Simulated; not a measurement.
# N_Si in Si (Fd-3m), charge +1, part 3 of 3

Wanted: the geometry of N_Si at charge +1 in Si (Fd-3m), and the states that it brings. We take a cell of 72 host atoms with 1 Si taken out and 1 N put in.

Plane-wave PAW DFT, PBEsol; relaxation and single points of a defect supercell at fixed charge in a uniform background.

So far. Step 3 (Single point): Under PBEsol at one point at (¼, ¼, ¼), the highest filled state is spread over 68 of 72 atoms, and the lowest empty one, 0.25 eV above it, is spread over 23 of 72 atoms.

## Step 5: A variation

Level of this step: plane-wave PAW DFT, PBEsol; relaxation of a defect supercell at fixed charge, one choice changed.

The first relaxation is repeated from undisplaced atoms, with a change in its input.

qp1.try1/input.yaml

```yaml
crystal:
  lattice:
    - [0.0, 2.71686156, 2.71686156]
    - [2.71686156, 0.0, 2.71686156]
    - [2.71686156, 2.71686156, 0.0]
  atoms:
    - { symbol: Si, position: [0.75, 0.75, 0.75] }
    - { symbol: Si, position: [0.5, 0.5, 0.5] }
  supercell: [3, 3, 4]
  defects: [{ substitution: { at: 34, symbol: "N" } }]
total_charge: 1
basis:
  ecutwfc: 420
  xc_grid: 2
hamiltonian:
  xc: pbesol
kpoints:
  mp_grid: { grid: [1, 1, 1], shift: [0.25, 0.25, 0.25] }
scf:
  occupations: { method: fermi_dirac, width: 0.01 }
  max_iter: 60
output:
  forces: true
  charged_corrections:
    epsilon: 13.29
    static_epsilon: 13.29
    defect_position: [0.583333, 0.583333, 0.4375]
relax:
  f_tol: 0.02
  max_steps: 40
  escape_saddle: false
```

Started as:

```bash
$ dft run input.yaml --threads 4 --pin off --max-ram 6594MiB --backend cpu --events-out ev --progress --plain --runs-dir out
```

Numbers of over 12 decimals in the logs are rounded to 6 here.

What it wrote:

```text
[...]
Crystal: 72 atoms, lattice volume = 1443.893 Å³
Basis set: ecut = 420 eV, 28153 PW (Γ), exchange–correlation on 160×160×216 points (8 copies of the dense FFT grid, shifted against one another)
Bands: 216, of which v1, the nominal top of the filled ones, is band 144 counted from 1 (143 counted from 0)
Symmetry: 2 space group operations
[...]
k-points: 1
[...]
SCF iter   1: F=—  HF=-44504.697770 eV  |F-HF|=—  |Δ(HF+E_count)|=         —  Δρ=3.62e-3  dr2=2.94e-1  ethr=1.77e-3  ⟨swp⟩=6.0  Hψ=996  notcnv=0  defer=48
[...]
SCF iter   6: F=-44504.649697 eV  HF=-44504.649697 eV  |F-HF|=4.32e-9  |Δ(HF+E_count)|=   1.56e-6  Δρ=2.69e-6  dr2=1.54e-7  ethr=1.47e-9  ⟨swp⟩=1.0  Hψ=515  notcnv=0
SCF 1 converged in 6 iterations: F = -44504.649697 eV  dr2 = 1.54e-7
[...]
relax step   1: F+E_penalty+E_count = -44504.64969721 eV  Δ(F+E_penalty+E_count) = +0.000e0 eV  max|allowed force component| = 1.191e0 eV/Å  Δτ_max = 0.0000 Å  (6 SCF iters, dr2 threshold 1.00e-5 eV, accepted)
[...]
relax step   2: F+E_penalty+E_count = -44505.87749802 eV  Δ(F+E_penalty+E_count) = -1.228e0 eV  max|allowed force component| = 7.133e-1 eV/Å  Δτ_max = 0.1982 Å  (6 SCF iters, dr2 threshold 8.86e-5 eV, accepted)
[...]
relax step   5: F+E_penalty+E_count = -44506.24941548 eV  Δ(F+E_penalty+E_count) = -2.229e-3 eV  max|allowed force component| = 7.329e-3 eV/Å  Δτ_max = 0.0076 Å  (6 SCF iters, accepted)
[...]
SCF converged after 6 iterations
Free energy (F): -44506.249415 eV
[...]
Internal energy: -44506.249413 eV  (E = F + TS)
E sigma→0 (E₀):  -44506.249414 eV
Entropy (-TS):   -0.000002 eV (-0.000 meV/atom)
Fermi energy:    6.053892 eV
[...]
--- Forces (eV/Å), atoms counted from 1 ---
  atom   1  Si    -0.00369488    -0.00369488    -0.00005880
  atom   2  Si    -0.00268718    -0.00268718    -0.00495890
  [... 8 atoms left out ...]
  atom  11  Si     0.00543394     0.00263873     0.00063793
  [... 1 atom left out ...]
  atom  13  Si    -0.00273309    -0.00511231     0.00203934
  [... 13 atoms left out ...]
  atom  27  Si     0.00263873     0.00543394     0.00063793
  [... 1 atom left out ...]
  atom  29  Si    -0.00511231    -0.00273309     0.00203934
  [... 3 atoms left out ...]
  atom  33  Si     0.00201081     0.00201081     0.00528418
  [... 1 atom left out ...]
  atom  35  N      0.00526502     0.00526502     0.00170522
  atom  36  Si     0.00028355     0.00028355     0.00431011
  [... 1 atom left out ...]
  atom  38  Si    -0.00489388    -0.00489388     0.00721977
  [... 5 atoms left out ...]
  atom  44  Si    -0.00732894     0.00587761    -0.00439249
  [... 15 atoms left out ...]
  atom  60  Si     0.00587761    -0.00732894    -0.00439249
  [... 12 atoms left out ...]
  max |Σ_I F_I| component: 3.45e-6 eV/Å
--- Charged-cell corrections in eV (Makov–Payne, q = +1.000 e, ε = 13.290) ---
[...]
E_corr1          = +0.136236  (monopole, q²α_M/2εL)
[...]
--- Band table (eV) ---
[...]
--- Relaxed structure (5 steps of the walk, 5 accepted, 0 SCFs on fresh bases) ---
  F+E_penalty+E_count = -44506.24941548 eV   max|allowed force component| = 7.329e-3 eV/Å
  atoms:
    - { symbol: Si, position: [0.249044, 0.249044, 0.188860] }
    - { symbol: Si, position: [0.167365, 0.167365, 0.123531] }
    [... 8 atoms left out ...]
    - { symbol: Si, position: [0.254824, 0.585227, 0.438297] }
    [... 1 atom left out ...]
    - { symbol: Si, position: [0.258894, 0.585276, 0.678778] }
    [... 13 atoms left out ...]
    - { symbol: Si, position: [0.585227, 0.254824, 0.438297] }
    [... 1 atom left out ...]
    - { symbol: Si, position: [0.585276, 0.258894, 0.678778] }
    [... 3 atoms left out ...]
    - { symbol: Si, position: [0.586639, 0.586639, 0.190412] }
    [... 1 atom left out ...]
    - { symbol: N, position: [0.583431, 0.583431, 0.438604] }
    - { symbol: Si, position: [0.511655, 0.511655, 0.382160] }
    [... 1 atom left out ...]
    - { symbol: Si, position: [0.512593, 0.512593, 0.596511] }
    [... 5 atoms left out ...]
    - { symbol: Si, position: [0.510082, 0.800161, 0.383550] }
    [... 15 atoms left out ...]
    - { symbol: Si, position: [0.800161, 0.510082, 0.383550] }
    [... 12 atoms left out ...]
```

Run time: 54 s. Hardware: 4 threads of Arm Neoverse V2, shared host; peak memory 1.9 GiB.

The change under test: symmetric start. Keys that steer the run, such as step limits, occupations and the start, can differ too, as the input shows.

The steps of the relaxation:

| step | energy less that of the first step (eV) | largest force component (eV/Å) |
| --- | --- | --- |
| 1 | 0.0000 | 1.1909 |
| 2 | -1.2278 | 0.7133 |
| 3 | -1.5723 | 0.2902 |
| 4 | -1.5975 | 0.0402 |
| 5 | -1.5997 | 0.0073 |

Forces are held to the 2 operations that the run works with; a distortion that breaks them can't arise in this run.

The atoms that moved most (Å):

| atom | dx | dy | dz | length |
| --- | --- | --- | --- | --- |
| Si38 | -0.207 | -0.207 | 0.205 | 0.358 |
| Si44 | -0.177 | 0.175 | -0.188 | 0.312 |
| Si60 | 0.175 | -0.177 | -0.188 | 0.312 |
| Si36 | 0.173 | 0.173 | 0.190 | 0.310 |
| Si29 | -0.022 | -0.079 | 0.088 | 0.121 |
| Si13 | -0.079 | -0.022 | 0.088 | 0.121 |
| Si41 | -0.020 | 0.075 | -0.078 | 0.110 |
| Si57 | 0.075 | -0.020 | -0.078 | 0.110 |

With the change (symmetric start) the relaxation ends 0.000 eV above the first, level with it.

## Step 6: Another attempt

The same state is set up once more, with less care.

qp1.try2/input.yaml

```yaml
crystal:
  lattice:
    - [0.0, 8.15058468, 8.15058468]
    - [8.15058468, 0.0, 8.15058468]
    - [10.86744624, 10.86744624, 0.0]
  atoms:
    - { symbol: Si, position: [0.24922379, 0.24886992, 0.18843747] }
    - { symbol: Si, position: [0.16746185, 0.16725166, 0.12310574] }
    - { symbol: Si, position: [0.24961609, 0.24932109, 0.43787628] }
    - { symbol: Si, position: [0.16698556, 0.16658371, 0.37436813] }
    - { symbol: Si, position: [0.2505286, 0.25028269, 0.68691494] }
    - { symbol: Si, position: [0.16628379, 0.16599402, 0.62543603] }
    - { symbol: Si, position: [0.25135991, 0.25111814, 0.93545192] }
    - { symbol: Si, position: [0.16704746, 0.16681202, 0.87403157] }
    - { symbol: Si, position: [0.24859905, 0.58372503, 0.18842551] }
    - { symbol: Si, position: [0.16025229, 0.49868992, 0.13063827] }
    - { symbol: Si, position: [0.25487324, 0.58516384, 0.43793706] }
    - { symbol: Si, position: [0.16601626, 0.49922493, 0.37500284] }
    - { symbol: Si, position: [0.25898641, 0.58526421, 0.6783309] }
    - { symbol: Si, position: [0.16614482, 0.50034992, 0.62463965] }
    - { symbol: Si, position: [0.24580997, 0.58255961, 0.94113789] }
    - { symbol: Si, position: [0.1739947, 0.50057126, 0.86875954] }
    - { symbol: Si, position: [0.25073122, 0.91714411, 0.18621128] }
    - { symbol: Si, position: [0.16634101, 0.83367479, 0.12426517] }
    - { symbol: Si, position: [0.25534893, 0.90953486, 0.4379547] }
    - { symbol: Si, position: [0.1667424, 0.83446446, 0.37342026] }
    - { symbol: Si, position: [0.25039821, 0.91570727, 0.68760146] }
    - { symbol: Si, position: [0.16642892, 0.83389488, 0.62403076] }
    - { symbol: Si, position: [0.24995384, 0.91682137, 0.93714331] }
    - { symbol: Si, position: [0.16667346, 0.83251406, 0.87503051] }
    - { symbol: Si, position: [0.5839055, 0.24836755, 0.18844559] }
    - { symbol: Si, position: [0.49903705, 0.15981331, 0.13068779] }
    - { symbol: Si, position: [0.58532624, 0.25472757, 0.43794738] }
    - { symbol: Si, position: [0.49951803, 0.16567278, 0.37502699] }
    - { symbol: Si, position: [0.58537019, 0.2589192, 0.67830583] }
    - { symbol: Si, position: [0.50059761, 0.16589828, 0.62464812] }
[... 4 lines left out ...]
    - { symbol: "N", position: [0.58345263, 0.58348619, 0.43821695] }
[... 31 lines left out ...]
    - { symbol: Si, position: [0.91679064, 0.91668483, 0.43748135] }
    - { symbol: Si, position: [0.83353041, 0.83331311, 0.37468299] }
    - { symbol: Si, position: [0.9168054, 0.91670672, 0.68693005] }
    - { symbol: Si, position: [0.83358181, 0.8333445, 0.62434879] }
    - { symbol: Si, position: [0.91703942, 0.91688865, 0.93664591] }
    - { symbol: Si, position: [0.83410069, 0.83388069, 0.87332331] }
  host:
    repeats: [3, 3, 4]
    atoms:
      - { symbol: Si, position: [0.75, 0.75, 0.75] }
      - { symbol: Si, position: [0.5, 0.5, 0.5] }
total_charge: 1
basis:
  ecutwfc: 420
  xc_grid: 2
hamiltonian:
  xc: pbesol
kpoints:
  mp_grid: { grid: [1, 1, 1], shift: [0.25, 0.25, 0.25] }
scf:
  occupations: { method: fermi_dirac, width: 2.0 }
  max_iter: 75
output:
  forces: true
  eigenvalues: true
  charged_corrections:
    epsilon: 13.29
    static_epsilon: 13.29
    defect_position: [0.583333, 0.583333, 0.4375]
```

What it wrote:

```text
[...]
band count auto-derived: 682 (N_el = 288.0; filled up to band 144; 216 by the electrons, moments and atoms)
[...]
Crystal: 72 atoms, lattice volume = 1443.893 Å³
Basis set: ecut = 420 eV, 28153 PW (Γ), exchange–correlation on 160×160×216 points (8 copies of the dense FFT grid, shifted against one another)
Bands: 682, of which v1, the nominal top of the filled ones, is band 144 counted from 1 (143 counted from 0)
Symmetry: 1 space group operations
[...]
k-points: 1
[...]
SCF iter   1: F=—  HF=-44695.217101 eV  |F-HF|=—  |Δ(HF+E_count)|=         —  Δρ=1.82e-2  dr2=7.63e0  ethr=1.77e-3  ⟨swp⟩=7.0  Hψ=4212  notcnv=0
[...]
SCF iter   8: F=-44693.466268 eV  HF=-44693.466268 eV  |F-HF|=2.65e-9  |Δ(HF+E_count)|=   4.92e-6  Δρ=4.05e-7  dr2=6.60e-9  ethr=3.47e-11  ⟨swp⟩=18.0  Hψ=3891  notcnv=0
SCF 1 converged in 8 iterations: F = -44693.466268 eV  dr2 = 6.60e-9
[...]
SCF converged after 8 iterations
Free energy (F): -44693.466268 eV
[...]
Internal energy: -44273.971511 eV  (E = F + TS)
E sigma→0 (E₀):  -44483.718890 eV
Entropy (-TS):   -419.494757 eV (-5826.316 meV/atom)
Fermi energy:    5.856789 eV
[...]
--- Forces (eV/Å), atoms counted from 1 ---
  atom   1  Si    -0.10340080    -0.10396928     0.07172632
  atom   2  Si     0.00201167     0.00106113     0.02588814
  [... 10 atoms left out ...]
  atom  13  Si    -0.10212027     0.36960111     0.05982701
  [... 15 atoms left out ...]
  atom  29  Si     0.37015970    -0.10223036     0.05997867
  [... 5 atoms left out ...]
  atom  35  N     -0.03198776    -0.03070047     0.03607783
  atom  36  Si     0.49226092     0.49296258     0.42337313
  [... 1 atom left out ...]
  atom  38  Si    -0.44499953    -0.44393841     0.58675106
  [... 2 atoms left out ...]
  atom  41  Si     0.32575226     0.03027466    -0.07080083
  [... 1 atom left out ...]
  atom  43  Si    -0.04621976    -0.48860705    -0.03609657
  atom  44  Si    -0.43151187     0.60382614    -0.53198642
  [... 12 atoms left out ...]
  atom  57  Si     0.02706156     0.32362629    -0.06893932
  [... 2 atoms left out ...]
  atom  60  Si     0.60595801    -0.43473726    -0.53865272
  [... 12 atoms left out ...]
  max |Σ_I F_I| component: 1.26e-6 eV/Å
--- Charged-cell corrections in eV (Makov–Payne, q = +1.000 e, ε = 13.290) ---
[...]
E_corr1          = +0.136236  (monopole, q²α_M/2εL)
[...]
--- Band table (eV) ---
[...]
```

Elapsed: 2 min, on 4 threads; peak memory 4.4 GiB; 7.6 min of CPU time.

The run finished. A setting was moved off its sound value on purpose, so it serves as a test and not as the result.

The fault put into the input: a smearing of electronvolts.

What was changed: scf.occupations = {"method": "fermi_dirac", "width": 2.0} (was {"method": "fixed"}).

From the caveats of place-levels on the PBEsol run of this state at one point at (¼, ¼, ¼), each cut to its opening words:

- charge +1: how wide its charge is, is not read beside other atoms or cores, and a band state would take no correction
- charge +1: a band-filling correction moves a carrier to the host's band edge, which changes its energy by -0.097 eV
- charge +1: its alignment with the host at atomic sites is doubtful: the mean over the far sites moves by -0.0616 eV from their farther parts to their nearer, more than [...]

## Step 7: Summary of results

```yaml
charge: +1
total_moment: none, the run has no spin polarisation
energy_gained_in_the_first_finished_relaxation_of_this_state_as_set_up: 2.73 eV, from the randomly displaced start
largest_displacement_from_the_ideal_sites: 0.36 Å
neighbours_of_n35: Si 1.98, Si 2.03, Si 2.04, Si 2.06, Si 3.72, Si 3.72, Si 3.74, Si 3.74, Si 3.75, Si 3.76, Si 3.76, Si 3.77, Si 3.77 Å
move_of_n35_off_its_site: 0.02 Å
highest_filled_state_at_the_first_k_point: spread over 68 of 72 atoms
lowest_empty_state_at_the_first_k_point: 0.25 eV above it, spread over 23 of 72 atoms
```

**Reading.** At charge +1 the cell relaxes by 2.73 eV from its start (a figure that depends in part on that start) in its first finished relaxation; after the last one (PBEsol) atoms stand up to 0.36 Å from the ideal sites; at the first k-point the highest filled state is spread over 68 of 72 atoms and the lowest empty one lies 0.25 eV above it. place-levels (PBEsol) holds charge +1 at 0 μB, and puts (+2/+1) at -0.02 eV (with band filling) and (+1/0) at -0.02 eV (with band filling) above the valence top, with a gap of 0.43 eV. The energy fell by 2.728 eV from the randomly displaced start; against the sites as typed, Si38 ends farthest off, by 0.36 Å, once the mean shift is taken out. Under PBEsol at one point at (¼, ¼, ¼), the place-levels run that reads this state adds a band-filling term of -0.10 eV, which it does where it finds carriers beyond a band edge of the host. With the change (free moment) the relaxation ends 0.000 eV below the first, level with it. With the change (symmetric start) the relaxation ends 0.000 eV above the first, level with it. Limits: one k-point off the zone centre stands for the whole zone; PBEsol makes the gap too small and tends to spread out bound carriers.

[Logs are printed without paths, hosts, clocks, repeated set-up lines and the standing remarks that a program may print on its own settings, such as how far it seeks lower states.]

[Hosts, paths, dates, database ids (printed as entryN), source tags and the programs' standing remarks are cut or masked in the printed files.]

[A defect's name tells the site on which it was built; relaxed atoms can leave that site.]

[For some hosts the program warned that the k-mesh of the response run may be too coarse for force constants and the static dielectric constant; such warnings are not shown here.]
